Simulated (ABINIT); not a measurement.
# Barium (Im-3m): electron-phonon coupling, part 3 of 5

How strong is the electron-phonon coupling in Barium (Im-3m)?

ABINIT 10.8.3; DFT PBEsol, scalar-relativistic, plane waves, PseudoDojo norm-conserving pseudopotentials.

So far. Step 3 (Relaxing the cell and atoms): The volume changes by -7.1 % in this run and stands -7.1 % from the first cell. The relaxed cell has a = 4.891 Å (conventional setting).

The database entry behind the starting cell differs from later determinations by our own check (0.1 to 0.3 % short, probably kX units), so it need not match the best structure at ambient conditions.

## (7) Dispersion

anaddb transforms the dynamical matrices to force constants and back along the path; points of the mesh come back as solved, but for the sum rule and, in polar crystals, the LO-TO term at Γ; the rest is interpolation.

Contents of anaddb.abi:

```
ddb_filepath "all_DDB"
output_file "anaddb.abo"
outdata_prefix "anaddb"
ifcflag 1
ngqpt 4 4 4
nqshft 1
q1shft 0.0 0.0 0.0
asr 1
chneut 0
dipdip 0
dipquad 0
quadquad 0
enunit 0
eivec 0
nph1l 62
qph1l 
    0.0 0.0 0.0 1.0
    0.05 -0.05 0.05 1.0
    0.1 -0.1 0.1 1.0
    0.15 -0.15 0.15 1.0
    0.2 -0.2 0.2 1.0
    0.25 -0.25 0.25 1.0
    0.3 -0.3 0.3 1.0
    0.35 -0.35 0.35 1.0
    0.4 -0.4 0.4 1.0
    0.45 -0.45 0.45 1.0
    0.5 -0.5 0.5 1.0
    0.45 -0.45 0.5 1.0
    0.4 -0.4 0.5 1.0
    0.35 -0.35 0.5 1.0
    0.3 -0.3 0.5 1.0
    0.25 -0.25 0.5 1.0
    0.2 -0.2 0.5 1.0
    0.15 -0.15 0.5 1.0
    0.1 -0.1 0.5 1.0
    0.05 -0.05 0.5 1.0
    0.0 0.0 0.5 1.0
    0.0 0.0 0.45 1.0
    0.0 0.0 0.4 1.0
    0.0 0.0 0.35 1.0
    0.0 0.0 0.3 1.0
    0.0 0.0 0.25 1.0
    0.0 0.0 0.2 1.0
    0.0 0.0 0.15 1.0
    0.0 0.0 0.1 1.0
    0.0 0.0 0.05 1.0
    0.0 0.0 0.0 1.0
    0.025 0.025 0.025 1.0
    0.05 0.05 0.05 1.0
    0.075 0.075 0.075 1.0
    0.1 0.1 0.1 1.0
    0.125 0.125 0.125 1.0
    0.15 0.15 0.15 1.0
    0.175 0.175 0.175 1.0
    0.2 0.2 0.2 1.0
    0.225 0.225 0.225 1.0
    0.25 0.25 0.25 1.0
    0.275 0.175 0.275 1.0
    0.3 0.1 0.3 1.0
    0.325 0.025 0.325 1.0
    0.35 -0.05 0.35 1.0
    0.375 -0.125 0.375 1.0
    0.4 -0.2 0.4 1.0
    0.425 -0.275 0.425 1.0
    0.45 -0.35 0.45 1.0
    0.475 -0.425 0.475 1.0
    0.5 -0.5 0.5 1.0
    0.25 0.25 0.25 1.0
    0.225 0.225 0.275 1.0
    0.2 0.2 0.3 1.0
    0.175 0.175 0.325 1.0
    0.15 0.15 0.35 1.0
    0.125 0.125 0.375 1.0
    0.1 0.1 0.4 1.0
    0.075 0.075 0.425 1.0
    0.05 0.05 0.45 1.0
    0.025 0.025 0.475 1.0
    0.0 0.0 0.5 1.0
```

Contents of mrgddb.in:

```
all_DDB
merged
8
dfpt_gammao_DDB
dfpt_qo_DS1_DDB
dfpt_qo_DS2_DDB
dfpt_qo_DS3_DDB
dfpt_qo_DS4_DDB
dfpt_qo_DS5_DDB
dfpt_qo_DS6_DDB
dfpt_qo_DS7_DDB
```

Run with:

```bash
mrgddb < mrgddb.in > mrgddb.log
OMP_NUM_THREADS=1 anaddb anaddb.abi > anaddb.log
```

Numbers of over 12 decimals in the logs are rounded to 6 here.

anaddb.abo, the main output file:

```text
[banners, grids, parts of the stress and lines that vanish by symmetry left out]
-outvars_anaddb: echo values of input variables ----------------------

 Flags :
[...]
Phonon wavevector (reduced coordinates) :  0.00000  0.00000  0.00000
 Phonon energies in Hartree :
[...]
Phonon frequencies in cm-1    :
-  0.000000E+00  0.000000E+00  0.000000E+00
[...]
Phonon wavevector (reduced coordinates) :  0.05000 -0.05000  0.05000
 Phonon energies in Hartree :
[...]
Phonon frequencies in cm-1    :
-  1.098165E+01  1.098165E+01  1.218501E+01
[...]
Phonon wavevector (reduced coordinates) :  0.10000 -0.10000  0.10000
 Phonon energies in Hartree :
[...]
Phonon frequencies in cm-1    :
-  2.204133E+01  2.204133E+01  2.347246E+01
[...]
Phonon wavevector (reduced coordinates) :  0.15000 -0.15000  0.15000
 Phonon energies in Hartree :
[...]
Phonon frequencies in cm-1    :
-  3.289590E+01  3.289590E+01  3.328773E+01
  Phonon wavevector (reduced coordinates) :  0.20000 -0.20000  0.20000
 Phonon energies in Hartree :
[...]
Phonon frequencies in cm-1    :
-  4.161076E+01  4.296831E+01  4.296831E+01
  Phonon wavevector (reduced coordinates) :  0.25000 -0.25000  0.25000
 Phonon energies in Hartree :
[...]
Phonon frequencies in cm-1    :
-  4.896383E+01  5.178393E+01  5.178393E+01
  Phonon wavevector (reduced coordinates) :  0.30000 -0.30000  0.30000
 Phonon energies in Hartree :
[...]
Phonon frequencies in cm-1    :
-  5.601948E+01  5.925554E+01  5.925554E+01
  Phonon wavevector (reduced coordinates) :  0.35000 -0.35000  0.35000
 Phonon energies in Hartree :
[...]
Phonon frequencies in cm-1    :
-  6.298347E+01  6.554684E+01  6.554684E+01
  Phonon wavevector (reduced coordinates) :  0.40000 -0.40000  0.40000
 Phonon energies in Hartree :
[...]
Phonon frequencies in cm-1    :
-  6.926260E+01  7.064268E+01  7.064268E+01
  Phonon wavevector (reduced coordinates) :  0.45000 -0.45000  0.45000
 Phonon energies in Hartree :
[...]
Phonon frequencies in cm-1    :
-  7.373334E+01  7.411226E+01  7.411226E+01
  Phonon wavevector (reduced coordinates) :  0.50000 -0.50000  0.50000
 Phonon energies in Hartree :
[...]
Phonon frequencies in cm-1    :
-  7.536079E+01  7.536079E+01  7.536079E+01
  Phonon wavevector (reduced coordinates) :  0.45000 -0.45000  0.50000
 Phonon energies in Hartree :
[...]
Phonon frequencies in cm-1    :
-  7.390287E+01  7.473162E+01  7.536672E+01
  Phonon wavevector (reduced coordinates) :  0.40000 -0.40000  0.50000
 Phonon energies in Hartree :
[...]
Phonon frequencies in cm-1    :
-  6.969968E+01  7.293756E+01  7.541582E+01
  Phonon wavevector (reduced coordinates) :  0.35000 -0.35000  0.50000
 Phonon energies in Hartree :
[...]
Phonon frequencies in cm-1    :
-  6.324337E+01  7.023147E+01  7.557986E+01
[...]
Phonon wavevector (reduced coordinates) :  0.17500  0.17500  0.32500
 Phonon energies in Hartree :
[...]
Phonon frequencies in cm-1    :
-  4.883792E+01  5.843356E+01  6.780171E+01
  Phonon wavevector (reduced coordinates) :  0.15000  0.15000  0.35000
 Phonon energies in Hartree :
[...]
Phonon frequencies in cm-1    :
-  4.480556E+01  5.772168E+01  7.033133E+01
  Phonon wavevector (reduced coordinates) :  0.12500  0.12500  0.37500
 Phonon energies in Hartree :
[...]
Phonon frequencies in cm-1    :
-  4.051911E+01  5.676803E+01  7.264703E+01
  Phonon wavevector (reduced coordinates) :  0.10000  0.10000  0.40000
 Phonon energies in Hartree :
[...]
Phonon frequencies in cm-1    :
-  3.610196E+01  5.563273E+01  7.468474E+01
  Phonon wavevector (reduced coordinates) :  0.07500  0.07500  0.42500
 Phonon energies in Hartree :
[...]
Phonon frequencies in cm-1    :
-  3.179645E+01  5.444332E+01  7.637139E+01
  Phonon wavevector (reduced coordinates) :  0.05000  0.05000  0.45000
 Phonon energies in Hartree :
[...]
Phonon frequencies in cm-1    :
-  2.800616E+01  5.338071E+01  7.763619E+01
  Phonon wavevector (reduced coordinates) :  0.02500  0.02500  0.47500
 Phonon energies in Hartree :
[...]
Phonon frequencies in cm-1    :
-  2.530773E+01  5.263991E+01  7.842069E+01
  Phonon wavevector (reduced coordinates) :  0.00000  0.00000  0.50000
 Phonon energies in Hartree :
[...]
Phonon frequencies in cm-1    :
-  2.431335E+01  5.237362E+01  7.868663E+01
-
```

Wall time 0.76 s (1 thread of AMD EPYC 9R14 (Zen 4), shared host).

This step gave:

| Quantity | Value |
| --- | --- |
| lowest frequency on the path | 0 cm⁻¹ |

Anaddb. Phonon branches along the path, in cm⁻¹:

```
    point  branch 1  branch 2  branch 3
        Γ         0         0         0
  halfway        49        52        52
        H        75        75        75
  halfway        47        64        76
        N        24        52        79
  halfway        18        37        53
        Γ         0         0         0
  halfway        35        35        63
        P        59        59        59
  halfway        40        70        70
        H        75        75        75
jump to P        59        59        59
  halfway        40        57        73
        N        24        52        79
```

The phonon branches as a text plot (rows in cm⁻¹):

```
     77 |              ********                                **
     74 |          ****        *                       ****   *
     71 |         *   **        *            **      **      *
     67 |               *                   *      **   *   *
     64 |        *     * *                 *   *  *
     61 |       *         *                     **         *
     57 |       *                              *       *   ***
     54 |               *  **    *        *      *            ***
     51 |     **             ***              *
     48 |     **         *      *            *    *   *     *
     44 |    *                    *                          *
     41 |    *                           *  *      * *
     38 |                 *      *                  *         *
     34 |   *                      *       *
     31 |                         *
     28 |                  *            * *                    *
     25 |  *                ****   *                            *
     21 |  *                    *   *    *
     18 |                        *
     15 |                         * *  **
     11 | *                        * *
      8 |                           ** *
      5 |                            *
      2 |*                            *
         Γ           H       N        Γ         P        H|P    N
```

All branches are real along the path.

## (8) Sums over the zone

Sums over the zone need many more wavevectors than were solved, so the interpolation is sampled on a dense mesh.

Contents of anaddb.abi:

```
ddb_filepath "all_DDB"
output_file "anaddb.abo"
outdata_prefix "anaddb"
ifcflag 1
ngqpt 4 4 4
nqshft 1
q1shft 0.0 0.0 0.0
asr 1
chneut 0
dipdip 0
dipquad 0
quadquad 0
prtdos 2
ng2qpt 13 13 13
dosdeltae 4.5563e-06
ntemper 11
temperinc 100.0
tempermin 0.0
```

Run with:

```bash
OMP_NUM_THREADS=1 anaddb anaddb.abi > anaddb.log
```

anaddb.abo, the main output file:

```text
[banners, grids, parts of the stress and lines that vanish by symmetry left out]
-outvars_anaddb: echo values of input variables ----------------------

 Flags :
     ifcflag         1
 Miscellaneous information :
         asr         1
      chneut         0
 Interatomic Force Constants Inputs :
      dipdip         0
     dipquad         0
    quadquad         0
      ifcana         0
      ifcout         0
 Description of grid 1 :
        brav         1
       ngqpt         4         4         4
      nqshft         1
      q1shft
                     0.00000000E+00  0.00000000E+00  0.00000000E+00
 Phonon DOS information :
   dosdeltae  4.55630000E-06
    dossmear  4.55633525E-06
 Description of grid 2 (Fourier interp. or BZ sampling):
      ng2qpt        13        13        13
      ngrids         4
      q2shft         0.00000000E+00  0.00000000E+00  0.00000000E+00

================================================================================

 read the DDB information and perform some checks

  ==== Info on the Cryst% object ====
 Real(R)+Recip(G) space primitive vectors, cartesian coordinates (Bohr,Bohr^-1):
 R(1)= -4.6212494  4.6212494  4.6212494  G(1)=  0.0000000  0.1081958  0.1081958
 R(2)=  4.6212494 -4.6212494  4.6212494  G(2)=  0.1081958  0.0000000  0.1081958
 R(3)=  4.6212494  4.6212494 -4.6212494  G(3)=  0.1081958  0.1081958  0.0000000
 Unit cell volume ucvol=  3.9476460E+02 bohr^3
 Angles (23,13,12)=  1.09471221E+02  1.09471221E+02  1.09471221E+02 degrees
 Time-reversal symmetry is present
 Reduced atomic positions [iatom, xred, symbol]:
    1)    0.0000000  0.0000000  0.0000000  Ba

 DDB file with 8 blocks has been read.

================================================================================

 Calculation of the interatomic forces

       Homogeneous q point set in the B.Z.
 Grid q points  :       64
  1)   0.00000000E+00  0.00000000E+00  0.00000000E+00
  2)   2.50000000E-01  0.00000000E+00  0.00000000E+00
  3)   5.00000000E-01  0.00000000E+00  0.00000000E+00
  4)  -2.50000000E-01  0.00000000E+00  0.00000000E+00
  5)   0.00000000E+00  2.50000000E-01  0.00000000E+00
  6)   2.50000000E-01  2.50000000E-01  0.00000000E+00
  7)   5.00000000E-01  2.50000000E-01  0.00000000E+00
  8)  -2.50000000E-01  2.50000000E-01  0.00000000E+00
  9)   0.00000000E+00  5.00000000E-01  0.00000000E+00
 10)   2.50000000E-01  5.00000000E-01  0.00000000E+00
 11)   5.00000000E-01  5.00000000E-01  0.00000000E+00
 12)  -2.50000000E-01  5.00000000E-01  0.00000000E+00
 13)   0.00000000E+00 -2.50000000E-01  0.00000000E+00
 14)   2.50000000E-01 -2.50000000E-01  0.00000000E+00
[...]
58)   2.50000000E-01  5.00000000E-01 -2.50000000E-01
 59)   5.00000000E-01  5.00000000E-01 -2.50000000E-01
 60)  -2.50000000E-01  5.00000000E-01 -2.50000000E-01
 61)   0.00000000E+00 -2.50000000E-01 -2.50000000E-01
 62)   2.50000000E-01 -2.50000000E-01 -2.50000000E-01
 63)   5.00000000E-01 -2.50000000E-01 -2.50000000E-01
 64)  -2.50000000E-01 -2.50000000E-01 -2.50000000E-01

 The interatomic forces have been obtained

================================================================================

 Calculation of phonon density of states

 Average speed of sound partial sums:     0.7011709455E-03 (at units)
-                                   =           1.5339 [km/s]

 Debye frequency from partial sums:     0.3725588069E-03 (Ha)
-                                 =     0.2451319191E+01 (THz)
-Debye temperature from partial sums:     0.1176447665E+03 (K)

 Average speed of sound:     0.5829546327E-03 (at units)
-                      =           1.2753 [km/s]

 Debye frequency from DOS:     0.3097459811E-03 (Ha)
-                        =     0.2038030651E+01 (THz)
-Debye temperature from DOS:     0.9781004486E+02 (K)

-
```

The job ended after 0.79 s (1 thread).

Numbers from this step:

```yaml
share_of_modes_beyond_3i_cm_minus1_on_the_dense_interpolated_mesh: 0
zero_point_energy_per_atom: 9.61 meV
heat_capacity_at_300_k: 24.80 J/(mol atoms K)
vibrational_entropy_at_300_k: 61.45 J/(mol atoms K)
```

Tetrahedra. The phonon density of states by wavenumber; read off at these points:

wavenumber (cm⁻¹), phonon density of states (1/cm⁻¹/cell) and a bar:
```
      0.0      0.000 
      5.0      0.000 
     10.0      0.002 #
     15.0      0.006 ##
     20.0      0.013 ####
     25.0      0.034 ##########
     30.0      0.047 ##############
     35.0      0.054 ################
     37.0      0.057 #################
     40.0      0.045 #############
     45.0      0.040 ############
     50.0      0.046 ##############
     53.0      0.066 ###################
     55.0      0.065 ###################
     60.0      0.053 ###############
     65.0      0.045 #############
     70.0      0.086 #########################
     72.0      0.102 ##############################
     75.0      0.075 ######################
     80.0      0.000
```

Harmonic thermodynamic functions per atom, summed over the density of states scaled to three modes an atom; melting is ignored. Thermodynamic functions:

```
T (K)  F_vib (meV/atom)  S (J/mol-atom/K)  C_V (J/mol-atom/K)
    0              9.61                 0                   0
   50              5.56             19.05               20.57
  100             -8.71              34.6               23.72
  200            -54.24             51.43               24.63
  300            -113.1             61.45                24.8
  400            -180.7              68.6               24.86
  500            -254.7             74.15               24.89
  600              -334             78.69               24.91
  700            -417.6             82.53               24.92
  800            -504.9             85.86               24.92
  900            -595.4             88.79               24.93
 1000            -688.9             91.42               24.93
```

At 300 K the heat capacity has reached 99 % of the Dulong-Petit value.

## (9) Levels on a dense mesh

The coupling is a sum over pairs of states at the Fermi level and needs a much denser mesh than the density does.

Contents of nscf.abi:

```
# bands on a dense mesh
iscf -2
getden_filepath "gso_DEN"
tolwfr 1.0d-16
nbdbuf 2
prtwf 1

# basis, mesh and filling
ecut 21.5
ngkpt 16 16 16
nshiftk 1
shiftk 0.0 0.0 0.0
istwfk *1
occopt 7
tsmear 0.01
nband 11
nstep 100
diemac 1000000.0
prtebands 0
prtgsr 0

# cell and atoms
acell 3*1.0 Angstrom
rprim 
    -2.445459851 2.445459851 2.445459851
    2.445459851 -2.445459851 2.445459851
    2.445459851 2.445459851 -2.445459851
ntypat 1
znucl 56
natom 1
typat 1
xred 
    0.0 0.0 0.0
pp_dirpath "./pseudo"
pseudos "Ba.upf"
```

Run with:

```bash
OMP_NUM_THREADS=1 mpirun -n 4 abinit nscf.abi > nscf.log
```

nscf.abo, the main output file:

```text
[banners, grids, parts of the stress and lines that vanish by symmetry left out]
- input  file    -> nscf.abi
- output file    -> nscf.abo
- root for input  files -> nscfi
[...]
Symmetries : space group Im -3 m (#229); Bravais cI (body-center cubic)
[...]
mpw =        1926          nfft =       46656          nkpt =         145
[...]
== DATASET  1 ==================================================================
[...]
cutoff_energies: {ecut:  21.5, pawecutdg:  -1.0, }
[...]
-outvars: echo values of variables after computation
            acell      1.8897261259E+00  1.8897261259E+00  1.8897261259E+00 Bohr
================================================================================
```

It took 13 s on 4 MPI ranks.

[end of part 3 of 5]

[Host names and launcher messages were left out of these logs when they were recorded.]

[Logs are printed without paths, hosts, clocks, repeated set-up lines and the standing remarks that a program may print on its own settings, such as how far it seeks lower states.]

[Hosts, paths, dates, database ids (printed as entryN), source tags and the programs' standing remarks are cut or masked in the printed files.]
